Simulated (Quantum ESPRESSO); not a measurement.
# Magnetic state of FeB from several starts, part 2 of 2

Aim: find out which collinear order of FeB costs least.

Quantum ESPRESSO 7.5; PBEsol; plane waves with GBRV 1.5 PBEsol potentials, no spin-orbit coupling.

So far, absolute magnetization (μB): step 2 (run 1 (ferro ++)) 3.40.

**4. Start 3: antiferro +− (continued)**

Spin moment in the atom's sphere by atom:

```csv
atom,spin moment in the atom's sphere (μB)
Fe1,1.22
Fe2,-1.22
B3,0.01
B4,0.00
```

Read from the output:

- smearing term TS: 0.02832 eV
- magnetization: 0 μB
- absolute magnetization: 2.673 μB
- final state: antiferromagnetic

**5. Run 4 (antiferro q=(0,1/2,1/2) +−+−)**

This order needs a doubled cell of 8 atoms.

Contents of pw.in:

```
&CONTROL
  calculation = 'scf'
  prefix = 'pwscf'
  outdir = './tmp'
  pseudo_dir = './pseudo'
  disk_io = 'nowf'
/
&SYSTEM
  ibrav = 0
  nat = 8
  ntyp = 3
  ecutwfc = 40
  ecutrho = 280
  nbnd = 50
  occupations = 'smearing'
  smearing = 'fd'
  degauss = 0.00367493
  nspin = 2
  starting_magnetization(1) = 0.175
  starting_magnetization(2) = -0.175
  starting_magnetization(3) = 0
/
&ELECTRONS
  conv_thr = 1.6d-08
  electron_maxstep = 150
  mixing_beta = 0.3
/
ATOMIC_SPECIES
Fe1    55.8450 fe_pbesol_v1.5.uspp.F.UPF
Fe2    55.8450 fe_pbesol_v1.5.uspp.F.UPF
B      10.8100 b_pbesol_v1.4.uspp.F.UPF
CELL_PARAMETERS angstrom
   1.4524512200   -3.7918952900    0.0000000000
   2.9049024400    7.5837905800    0.0000000000
   1.4524512200    3.7918952900    2.9207710200
ATOMIC_POSITIONS crystal
Fe1     0.8542301400    0.6978849300    0.7500000000
Fe2     0.8542301400    0.1978849300    0.7500000000
Fe1     0.1457698600    0.3021150700    0.2500000000
Fe2     0.1457698600    0.8021150700    0.2500000000
B       0.5666097400    0.8416951300    0.7500000000
B       0.5666097400    0.3416951300    0.7500000000
B       0.4333902600    0.1583048700    0.2500000000
B       0.4333902600    0.6583048700    0.2500000000
K_POINTS automatic
10 5 10 0 0 0
```

Command:

```bash
$ OMP_NUM_THREADS=1 mpirun -n 4 pw.x -nk 4 -in pw.in > pw.out
```

What it wrote:

```text
     [... lines left out ...]
Program PWSCF v.7.5 starts
     [... lines left out ...]
     number of atoms/cell      =            8
     [... lines left out ...]
     number of electrons       =        76.00
     number of Kohn-Sham states=           50
     kinetic-energy cutoff     =      40.0000  Ry
     charge density cutoff     =     280.0000  Ry
     scf convergence threshold =      1.6E-08
     [... lines left out ...]
      2 Sym. Ops., with inversion, found
     [... lines left out ...]
     number of k points=   252  Fermi-Dirac smearing, width (Ry)=  0.0037
     [... lines left out ...]
     iteration # 24     ecut=    40.00 Ry     beta= 0.30
     [... lines left out ...]
     Magnetic moment per site  (integrated on atomic sphere of radius R)
     atom   1 (R=0.218)  charge= 13.7314  magn=  1.1671
     atom   2 (R=0.218)  charge= 13.7313  magn= -1.1684
     atom   3 (R=0.218)  charge= 13.7314  magn=  1.1671
     atom   4 (R=0.218)  charge= 13.7313  magn= -1.1684
     atom   5 (R=0.180)  charge=  1.3982  magn= -0.0109
     atom   6 (R=0.180)  charge=  1.3983  magn=  0.0109
     atom   7 (R=0.180)  charge=  1.3982  magn= -0.0109
     atom   8 (R=0.180)  charge=  1.3983  magn=  0.0109
     [... lines left out ...]
     the Fermi energy is    17.8446 ev
!    total energy              =   -1026.42194574 Ry
     estimated scf accuracy    <          9.5E-09 Ry
     smearing contrib. (-TS)   =      -0.00613831 Ry
     [... lines left out ...]
     total magnetization       =    -0.00 Bohr mag/cell
     absolute magnetization    =     5.17 Bohr mag/cell
     convergence has been achieved in  24 iterations
```

Wall time 8.9 min (4 MPI ranks of Arm Neoverse V2, shared host); peak memory 1.2 GiB.

Numbers from this step:

- smearing term TS: 0.08352 eV
- magnetization: 0 μB
- absolute magnetization: 5.171 μB
- final state: antiferromagnetic
- largest moment: 1.168 μB

**6. Run 5 (no spin polarisation)**

Contents of pw.in:

```
&CONTROL
  calculation = 'scf'
  prefix = 'pwscf'
  outdir = './tmp'
  pseudo_dir = './pseudo'
  disk_io = 'nowf'
/
&SYSTEM
  ibrav = 0
  nat = 4
  ntyp = 2
  ecutwfc = 40
  ecutrho = 280
  nbnd = 27
  occupations = 'smearing'
  smearing = 'fd'
  degauss = 0.00367493
/
&ELECTRONS
  conv_thr = 8d-09
  electron_maxstep = 150
  mixing_beta = 0.3
/
ATOMIC_SPECIES
Fe     55.8450 fe_pbesol_v1.5.uspp.F.UPF
B      10.8100 b_pbesol_v1.4.uspp.F.UPF
CELL_PARAMETERS angstrom
   1.4524512200   -3.7918952900    0.0000000000
   1.4524512200    3.7918952900    0.0000000000
   0.0000000000    0.0000000000    2.9207710200
ATOMIC_POSITIONS crystal
Fe      0.8542301400    0.1457698600    0.7500000000
Fe      0.1457698600    0.8542301400    0.2500000000
B       0.5666097400    0.4333902600    0.7500000000
B       0.4333902600    0.5666097400    0.2500000000
K_POINTS automatic
10 10 10 0 0 0
```

What it wrote:

```text
     [... lines left out ...]
Program PWSCF v.7.5 starts
     [... lines left out ...]
     number of atoms/cell      =            4
     [... lines left out ...]
     number of electrons       =        38.00
     number of Kohn-Sham states=           27
     kinetic-energy cutoff     =      40.0000  Ry
     charge density cutoff     =     280.0000  Ry
     scf convergence threshold =      8.0E-09
     [... lines left out ...]
      8 Sym. Ops., with inversion, found ( 4 have fractional translation)
     [... lines left out ...]
     number of k points=   186  Fermi-Dirac smearing, width (Ry)=  0.0037
     [... lines left out ...]
     iteration # 11     ecut=    40.00 Ry     beta= 0.30
     [... lines left out ...]
     the Fermi energy is    17.7139 ev
!    total energy              =    -513.20572300 Ry
     estimated scf accuracy    <          6.0E-09 Ry
     smearing contrib. (-TS)   =      -0.00485767 Ry
     [... lines left out ...]
     convergence has been achieved in  11 iterations
```

Elapsed: 17 s, on 4 MPI ranks; peak memory 0.33 GiB; 67 s of CPU time.

Numbers from this step:

* smearing term TS: 0.06609 eV
* final state: non-magnetic (no spin polarisation)

**7. Energies of the orders**

An order is kept where moments of 0.15 μB or more survive with the typed signs; meshes match where a doubled cell samples the same k points as the first cell.

Orders:

```csv
start,final state,typed order kept,energy over the lowest (meV a seeded atom),largest site moment (μB),net moment (μB a cell of the first run),mesh matched,CPU time (s)
ferro ++,ferromagnetic,yes,0,1.549,3.054,yes,161.1
"antiferro q=(0,0,1/2) +-+-",antiferromagnetic,yes,124.6,1.152,5.76e-4,yes,800.1
antiferro +-,antiferromagnetic,yes,78.01,1.219,0,yes,156.4
"antiferro q=(0,1/2,1/2) +-+-",antiferromagnetic,yes,163.2,1.168,0.001272,yes,2137
no spin polarisation,non-magnetic,-,199,0,0,yes,66.98
```

**8. Results**

* lowest state found: ferromagnetic (from ferro ++)
* largest site moment: 1.55 μB
* next state with moments: antiferromagnetic, 78.0 meV a seeded atom higher
* state without moments: 199 meV a seeded atom higher

In words: Only these 5 starts were compared; other wavevectors, canted and longer-period orders were not.

[Logs and program files are shortened in this print: banners, set-up blocks, solver, clock and traceback lines can be left out without a mark of their own.]

[Logs are printed without paths, hosts, clocks, repeated set-up lines and the standing remarks that a program may print on its own settings, such as how far it seeks lower states.]

[Hosts, paths, dates, database ids (printed as entryN), source tags and the programs' standing remarks are cut or masked in the printed files.]

[Where a cell is said to come from a database of computed structures, the database is the Materials Project.]
